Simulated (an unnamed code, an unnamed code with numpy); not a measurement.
# Carriers in NaH, part 2 of 2

Wanted: the gap, valleys, effective masses and constant-relaxation-time transport of NaH.

unnamed code; DFT PBEsol, scalar-relativistic, plane waves, norm-conserving pseudopotentials.

So far, gap on the ground-state mesh (eV): step 2 (a first look on a coarse mesh) 3.57; step 3 (relaxation) 3.61; step 4 (tighter thresholds) 3.61. The relaxed cell has a = 4.793 Å (conventional setting).

## Step 6: Locating the extrema

An extremum need not lie on a mesh point. Small steps around each candidate give slope and curvature, and a Newton step moves towards the true extremum.

Contents of input.yaml:

```yaml
crystal:
  lattice:
    - [0.0, 2.3964664986, 2.3964664986]
    - [2.3964664986, 0.0, 2.3964664986]
    - [2.3964664986, 2.3964664986, 0.0]
  atoms:
    - { symbol: Na, position: [0.0, 0.0, 0.0] }
    - { symbol: H, position: [0.5, 0.5, 0.5] }
kpoints:
  mp_grid: { grid: [8, 8, 8] }
hamiltonian:
  xc: pbesol
  pseudopotentials: { kind: nc }
scf:
  occupations: { method: gaussian, width: 0.01 }
  n_extra_bands: 8
output:
  eigenvalues: true
  eigenstates:
    kpoints:
      - [0.222222222, -0.5, -0.277777778]
      - [0.222222222, -0.475943739, -0.253721517]
      - [0.246278483, -0.5, -0.253721517]
      - [0.246278483, -0.475943739, -0.277777778]
      - [0.239232568, -0.482989655, -0.243757087]
      - [0.205211877, -0.482989655, -0.277777778]
      - [0.239232568, -0.465979309, -0.260767432]
      - [0.205211877, -0.5, -0.260767432]
      - [0.256242913, -0.482989655, -0.260767432]
      - [0.222222222, -0.517010345, -0.260767432]
      - [0.222222222, -0.524056261, -0.301834039]
      - [0.198165961, -0.5, -0.301834039]
      - [0.198165961, -0.524056261, -0.277777778]
      - [0.205211877, -0.517010345, -0.311798469]
      - [0.239232568, -0.517010345, -0.277777778]
      - [0.205211877, -0.534020691, -0.294788123]
      - [0.239232568, -0.5, -0.294788123]
      - [0.188201531, -0.517010345, -0.294788123]
      - [0.222222222, -0.482989655, -0.294788123]
checkpoint:
  read: start.run
  write: ck
  compress: false
  write_wavefunctions: false
  write_every: 100000
```

Launch:

```bash
dft run input.yaml --threads 4 --pin off --max-ram 9216MiB --backend cpu --events-out ev --progress --plain --runs-dir out
```

Numbers of over 12 decimals in the logs are rounded to 6 here.

Log:

```text
[...]
Crystal: 2 atoms, lattice volume = 27.526 Å³
Basis set: ecut = 1197.300995 eV, 2637 PW (Γ)
Bands: 13, of which v1, the nominal top of the filled ones, is band 5 counted from 1 (4 counted from 0)
Symmetry: 48 space group operations
[...]
k-points: 29 of 512
[...]
SCF iter   2: F=-1257.753285 eV  HF=-1257.753285 eV  |F-HF|=1.23e-11  |Δ(HF+E_count)|=   3.42e-8  Δρ=1.69e-6  dr2=3.73e-11  ethr=3.03e-12  ⟨swp⟩=3.7  Hψ=1052  notcnv=0
SCF 1 converged in 2 iterations: F = -1257.753285 eV  dr2 = 3.73e-11
[...]
SCF converged after 2 iterations
Free energy (F): -1257.753285 eV
[...]
Internal energy: -1257.753285 eV  (E = F + TS)
E sigma→0 (E₀):  -1257.753285 eV
Fermi energy:    2.694548 eV
[...]
--- Band table (eV; the first three rows and the last of 29) ---
  k-point 0: bands = [... 1 lower, -21.1272, -21.1272, -21.1272, -2.8956, 11.5236, 16.5122, 16.5122, 16.5122, ... 4 higher]
  k-point 1: bands = [... 1 lower, -21.1427, -21.1290, -21.1290, -2.6198, 10.5766, 13.8660, 15.7187, 15.7187, ... 4 higher]
  k-point 2: bands = [... 1 lower, -21.1797, -21.1334, -21.1334, -1.8343, 8.1195, 12.4269, 14.9253, 14.9253, ... 4 higher]
  k-point 28: bands = [... 1 lower, -21.1911, -21.1911, -21.1646, 0.8904, 6.7584, 6.7584, 9.2707, 17.4399, ... 4 higher]
```

Run time: 3.9 s. Hardware: 4 threads of AMD EPYC (Zen 3), shared host; peak memory 0.31 GiB.

## Step 7: Locating the extrema

input.yaml, the sections that differ from step 6:

```yaml
output:
  eigenvalues: true
  eigenstates:
    kpoints:
      - [0.251116521, -0.5, -0.248883479]
      - [0.251116521, -0.491981246, -0.240864725]
      - [0.259135275, -0.5, -0.240864725]
      - [0.259135275, -0.491981246, -0.248883479]
      - [0.256786636, -0.494329885, -0.237543249]
      - [0.245446406, -0.494329885, -0.248883479]
      - [0.256786636, -0.48865977, -0.243213364]
      - [0.245446406, -0.5, -0.243213364]
      - [0.262456751, -0.494329885, -0.243213364]
      - [0.251116521, -0.505670115, -0.243213364]
      - [0.251116521, -0.508018754, -0.256902233]
      - [0.243097767, -0.5, -0.256902233]
      - [0.243097767, -0.508018754, -0.248883479]
      - [0.245446406, -0.505670115, -0.260223709]
      - [0.256786636, -0.505670115, -0.248883479]
      - [0.245446406, -0.51134023, -0.254553594]
      - [0.256786636, -0.5, -0.254553594]
      - [0.239776291, -0.505670115, -0.254553594]
      - [0.251116521, -0.494329885, -0.254553594]
# crystal, kpoints, hamiltonian, scf, checkpoint: as in step 6
```

Log:

```text
[...]
Crystal: 2 atoms, lattice volume = 27.526 Å³
Basis set: ecut = 1197.300995 eV, 2637 PW (Γ)
Bands: 13, of which v1, the nominal top of the filled ones, is band 5 counted from 1 (4 counted from 0)
Symmetry: 48 space group operations
[...]
k-points: 29 of 512
[...]
--- Band table (eV; the first three rows and the last of 29) ---
  k-point 0: bands = [... 1 lower, -21.1272, -21.1272, -21.1272, -2.8956, 11.5236, 16.5122, 16.5122, 16.5122, ... 4 higher]
  k-point 1: bands = [... 1 lower, -21.1427, -21.1290, -21.1290, -2.6198, 10.5766, 13.8660, 15.7187, 15.7187, ... 4 higher]
  k-point 2: bands = [... 1 lower, -21.1797, -21.1334, -21.1334, -1.8343, 8.1195, 12.4269, 14.9253, 14.9253, ... 4 higher]
  k-point 28: bands = [... 1 lower, -21.1911, -21.1911, -21.1646, 0.8904, 6.7584, 6.7584, 9.2707, 17.4399, ... 4 higher]
[key lines of the parts left out:]
SCF converged after 2 iterations
Free energy (F): -1257.753285 eV
Fermi energy:    2.694548 eV
```

Run time: 4 s. Hardware: 4 threads; peak memory 0.32 GiB.

## Step 8: Curvature at the band edges

The curvature is taken from levels at small steps around each extremum, in 13 directions and at two step lengths.

input.yaml, the sections that differ from step 7:

```yaml
output:
  eigenvalues: true
  eigenstates:
    kpoints:
      - [0.0, 0.0, -0.5]
      - [0.0, 0.003051276, -0.496948724]
      - [0.003051276, 0.0, -0.496948724]
      - [0.003051276, 0.003051276, -0.5]
      - [0.002157578, 0.002157578, -0.495684844]
      - [-0.002157578, 0.002157578, -0.5]
      - [0.002157578, 0.004315156, -0.497842422]
      - [-0.002157578, 0.0, -0.497842422]
      [... 151 more points cut here ...]
# crystal, kpoints, hamiltonian, scf, checkpoint: as in step 7
```

Log:

```text
[...]
Crystal: 2 atoms, lattice volume = 27.526 Å³
Basis set: ecut = 1197.300995 eV, 2637 PW (Γ)
Bands: 13, of which v1, the nominal top of the filled ones, is band 5 counted from 1 (4 counted from 0)
Symmetry: 48 space group operations
[...]
k-points: 29 of 512
[...]
SCF iter   2: F=-1257.753285 eV  HF=-1257.753285 eV  |F-HF|=1.23e-11  |Δ(HF+E_count)|=   3.42e-8  Δρ=1.69e-6  dr2=3.73e-11  ethr=3.03e-12  ⟨swp⟩=3.7  Hψ=1052  notcnv=0
SCF 1 converged in 2 iterations: F = -1257.753285 eV  dr2 = 3.73e-11
[...]
SCF converged after 2 iterations
Free energy (F): -1257.753285 eV
[...]
Internal energy: -1257.753285 eV  (E = F + TS)
E sigma→0 (E₀):  -1257.753285 eV
Fermi energy:    2.694548 eV
[...]
--- Band table (eV; the first three rows and the last of 29) ---
  k-point 0: bands = [... 1 lower, -21.1272, -21.1272, -21.1272, -2.8956, 11.5236, 16.5122, 16.5122, 16.5122, ... 4 higher]
  k-point 1: bands = [... 1 lower, -21.1427, -21.1290, -21.1290, -2.6198, 10.5766, 13.8660, 15.7187, 15.7187, ... 4 higher]
  k-point 2: bands = [... 1 lower, -21.1797, -21.1334, -21.1334, -1.8343, 8.1195, 12.4269, 14.9253, 14.9253, ... 4 higher]
  k-point 28: bands = [... 1 lower, -21.1911, -21.1911, -21.1646, 0.8904, 6.7584, 6.7584, 9.2707, 17.4399, ... 4 higher]
```

Wall time 7.5 s (4 threads); peak memory 0.39 GiB.

Numbers from this step:

```
gap                             : 3.608 eV
least direct gap at the extrema : 4.522 eV
```

Principal masses from central differences at 0.008 and 0.03 1/Å; none where several bands meet, where no mass tensor could be fitted or where the gap at the point is too small for a parabola. Band extrema:

```
      band  point    k1    k2     k3  valleys in the zone  degeneracy  E - E_VBM (eV)  direct gap there (eV)  m1 (m_e)  m2 (m_e)  m3 (m_e)  DOS mass of one valley (m_e)  conductivity mass (m_e)  non-parabolicity (1/eV)
conduction      L     0     0   -0.5                    4           1           3.608                  4.522     0.222     0.999     0.999                         0.605                    0.462                        -
conduction      X     0  -0.5   -0.5                    3           1           4.455                  4.641     0.327      1.17      1.17                         0.765                    0.629                        -
   valence      W  0.25  -0.5  -0.25                    6           1               0                  5.868      1.07      1.07      3.39                          1.58                     1.39                        -
```

Cartesian directions of the cell. Directional masses, by row:

| band | point | branch from the edge | offset from the edge (eV) | m along 100 (m_e) | m along 010 (m_e) | m along 001 (m_e) | m along 110 (m_e) | m along 101 (m_e) | m along 011 (m_e) | m along 111 (m_e) |
| --- | --- | --- | --- | --- | --- | --- | --- | --- | --- | --- |
| conduction | L | 1 | 0 | 0.462 | 0.462 | 0.462 | 0.3 | 0.999 | 0.999 | 0.72 |
| conduction | X | 1 | 0 | 0.327 | 1.17 | 1.17 | 0.511 | 0.511 | 1.17 | 0.63 |
| valence | W | 1 | 0 | 1.07 | 3.39 | 1.07 | 1.63 | 1.08 | 1.63 | 1.39 |

The band alignment (eV, zero at the valence-band maximum):

```csv
,energy (eV)
conduction L,3.61
conduction X,4.46
valence W,0.00
```

The refined gap is 3.608 eV, within a few meV of the value on the ground-state mesh.

## Step 9: Transport from the interpolated bands

Boltzmann transport with one relaxation time: doping only moves the chemical potential, and τ drops out of the Seebeck and Hall coefficients.

This step: DFT PBEsol, scalar-relativistic, plane waves, norm-conserving pseudopotentials (unnamed code with numpy post-processing).

Numbers from this step:

- hole density-of-states mass at 300 K: 5.84 m_e, all valleys
- electron density-of-states mass at 300 K: 1.51 m_e, all valleys; rough where light
- gap used: 3.608 eV

Rigid bands, constant relaxation time; rows that the mesh does not resolve are left out; x, y and z agree. Transport, by row, the first 40 of 48 rows:

```csv
T (K),"doping (cm^-3, + holes)",mu - E_VBM (eV),S x (uV/K),sigma/tau x (1/(Ω m s)),kappa_e/tau x (W/(m K s)),S² sigma/tau x (W/(m K² s)),"R_H, B along z (cm³/C)",Lorenz number (1e-8 V²/K²),conductivity mass (m_e),minority/majority carriers,mean S with tau ~ 1/DOS (uV/K)
300,-1.00e21,3.839,-45.8,5.78e19,4.06e14,1.21e11,-0.00453,2.34,0.487,1.10e-65,-29.8
300,-3.00e20,3.708,-97.4,1.76e19,1.14e14,1.67e11,-0.0149,2.16,0.48,5.90e-63,-69.6
300,-1.00e20,3.647,-167.5,5.90e18,3.56e13,1.66e11,-0.045,2.01,0.477,2.00e-61,-129.1
300,-3.00e19,3.603,-260.4,1.78e18,1.02e13,1.20e11,-0.151,1.92,0.476,3.60e-60,-216
300,-1.00e19,3.57,-351.7,5.93e17,3.36e12,7.33e10,-0.453,1.89,0.475,3.70e-59,-305
300,-3.00e18,3.538,-454.3,1.78e17,1.00e12,3.67e10,-1.51,1.88,0.475,4.30e-58,-406.7
300,-1.00e18,3.509,-548.6,5.93e16,3.34e11,1.79e10,-4.53,1.88,0.475,4.00e-57,-500.7
300,-1.00e17,3.45,-746.8,5.93e15,3.34e10,3.31e9,-45.3,1.88,0.475,4.00e-55,-698.9
300,1.00e17,0.2112,934.6,1.97e15,1.22e10,1.72e9,44,2.06,1.43,4.00e-55,867.3
300,1.00e18,0.1517,736.2,1.97e16,1.22e11,1.07e10,4.4,2.06,1.43,4.00e-57,668.9
300,3.00e18,0.1232,641.6,5.91e16,3.65e11,2.43e10,1.47,2.06,1.43,4.40e-58,574.3
300,1.00e19,0.092,538.1,1.97e17,1.22e12,5.70e10,0.439,2.06,1.43,4.00e-59,470.9
300,3.00e19,0.0631,444,5.90e17,3.65e12,1.16e11,0.146,2.06,1.43,4.30e-60,377.1
300,1.00e20,0.0304,342.5,1.97e18,1.22e13,2.31e11,0.0434,2.07,1.43,3.60e-61,276.4
300,3.00e20,-0.0025,253.7,5.88e18,3.68e13,3.78e11,0.014,2.08,1.44,3.40e-62,190
300,1.00e21,-0.0474,167,1.94e19,1.22e14,5.43e11,0.00381,2.09,1.45,1.80e-63,112.3
600,-1.00e21,3.831,-87.5,5.74e19,7.47e14,4.39e11,-0.00454,2.17,0.491,7.60e-33,-60.3
600,-3.00e20,3.688,-163.4,1.75e19,2.08e14,4.67e11,-0.015,1.98,0.483,4.00e-31,-126.7
600,-1.00e20,3.606,-248.1,5.86e18,6.66e13,3.60e11,-0.045,1.89,0.481,5.90e-30,-205.6
600,-3.00e19,3.534,-348,1.76e18,1.96e13,2.13e11,-0.15,1.86,0.48,7.80e-29,-302.8
600,-1.00e19,3.475,-441.5,5.87e17,6.51e12,1.14e11,-0.45,1.85,0.48,7.40e-28,-395.5
600,-3.00e18,3.412,-544.8,1.76e17,1.95e12,5.23e10,-1.5,1.85,0.48,8.40e-27,-498.6
600,-1.00e18,3.355,-639.4,5.87e16,6.50e11,2.40e10,-4.5,1.84,0.48,7.60e-26,-593
600,-1.00e17,3.236,-837.7,5.87e15,6.50e10,4.12e9,-45.1,1.84,0.48,7.60e-24,-791.4
600,1.00e17,0.4834,1028,1.91e15,1.88e10,2.02e9,32.3,1.64,1.47,7.60e-24,985.5
600,1.00e18,0.3643,829.5,1.91e16,1.88e11,1.31e10,3.23,1.64,1.47,7.60e-26,787
600,3.00e18,0.3075,734.9,5.73e16,5.65e11,3.10e10,1.08,1.64,1.47,8.50e-27,692.4
600,1.00e19,0.2451,631.2,1.91e17,1.88e12,7.61e10,0.323,1.64,1.47,7.60e-28,588.8
600,3.00e19,0.188,536.6,5.73e17,5.64e12,1.65e11,0.107,1.64,1.47,8.40e-29,494.6
600,1.00e20,0.1248,433.3,1.91e18,1.88e13,3.59e11,0.032,1.64,1.48,7.40e-30,392.2
600,3.00e20,0.0653,339.8,5.72e18,5.63e13,6.61e11,0.0104,1.64,1.48,7.80e-31,301.5
600,1.00e21,-0.0063,239.7,1.90e19,1.87e14,1.09e12,0.00292,1.64,1.49,5.90e-32,210.6
900,-1.00e21,3.816,-122.3,5.68e19,1.05e15,8.49e11,-0.00455,2.06,0.497,9.30e-22,-88.2
900,-3.00e20,3.653,-208.7,1.73e19,2.97e14,7.54e11,-0.0151,1.91,0.488,2.50e-20,-167.9
900,-1.00e20,3.547,-297.7,5.80e18,9.66e13,5.14e11,-0.0452,1.85,0.486,3.00e-19,-253.7
900,-3.00e19,3.447,-399.4,1.74e18,2.87e13,2.78e11,-0.151,1.83,0.486,3.60e-18,-354
900,-1.00e19,3.359,-493.4,5.81e17,9.54e12,1.41e11,-0.451,1.83,0.485,3.30e-17,-447.6
900,-3.00e18,3.265,-597,1.74e17,2.86e12,6.21e10,-1.5,1.82,0.485,3.70e-16,-551
900,-1.00e18,3.18,-691.6,5.81e16,9.53e11,2.78e10,-4.51,1.82,0.485,3.40e-15,-645.6
900,-1.00e17,3.001,-890,5.81e15,9.53e10,4.60e9,-45.1,1.82,0.485,3.40e-13,-844
```

Mean of the diagonal. Table of Seebeck coefficient by p-type doping:

```
p-type doping (cm^-3)  300 K (μV/K)  600 K (μV/K)  900 K (μV/K)
               1.0e17           935          1028          1067
               1.0e18           736           830           868
               3.0e18           642           735           774
               1.0e19           538           631           670
               3.0e19           444           537           575
               1.0e20           342           433           472
               3.0e20           254           340           377
               1.0e21           167           240           274
```

Density of states against energy, zero at the valence-band maximum; read off at these points:

```csv
energy (eV),density of states (states/eV/cell)
-1.40,0.550
-1.20,0.646
-1.00,0.806
-0.80,1.04
-0.60,1.06
-0.40,1.11
-0.20,1.41
-0.14,1.54
0.00,0.166
0.20,0
0.40,0
0.60,0
0.80,0
1.00,0
1.20,0
1.40,0
1.60,0
1.80,0
2.00,0
2.20,0
2.40,0
2.60,0
2.80,0
3.00,0
3.20,0
3.40,0
3.60,0.016
3.80,0.161
4.00,0.236
4.20,0.312
4.40,0.379
4.60,0.606
4.80,0.840
5.00,1.33
```

Settings: bands on 18×18×18 points, 1247 star functions (5 a point), sums on 108×108×108; no shift of the gap.

The thermal density-of-states mass of electrons, 1.5 mₑ, agrees with 1.5 mₑ from the curvature and the valley count.

## Step 10: What came out

```yaml
gap: 3.608 eV, indirect
valence_band_maximum: W
conduction_band_minimum: L
electron_masses_m: 0.222, 0.999, 0.999
electron_valleys: 4
hole_masses_m: 1.07, 1.07, 3.39
hole_valleys: 6
seebeck_coefficient_at_300_k_n_type_1e19_cm_minus3_x_y_z: -352, -352, -352 µV/K
seebeck_coefficient_at_300_k_p_type_1e19_cm_minus3_x_y_z: 538, 538, 538 µV/K
```

What this shows: NaH has an indirect gap of 3.61 eV at this level, from W to L, with conductivity masses of 0.46 mₑ (from the curvature) for electrons and 1.4 mₑ for holes. The conduction valley is strongly anisotropic: its heaviest mass is 4.5 times its lightest. At 1e20 cm⁻³ and 300 K the power factor over τ is larger for holes, by a factor of 1.4; equal relaxation times are assumed, which favours heavy bands. Between 1e17 and 1e18 cm⁻³ the Seebeck coefficient of holes falls by 198 µV/K, the (k/e) ln 10 = 198 µV/K a decade of a non-degenerate gas. Semilocal functionals usually give gaps that are too small, and light masses that are too light along with them.

[Launcher and loader lines and one remark on files are left out of these logs.]

[Logs are printed without paths, hosts, clocks, repeated set-up lines and the standing remarks that a program may print on its own settings, such as how far it seeks lower states.]

[Hosts, paths, dates, database ids (printed as entryN), source tags and the programs' standing remarks are cut or masked in the printed files.]
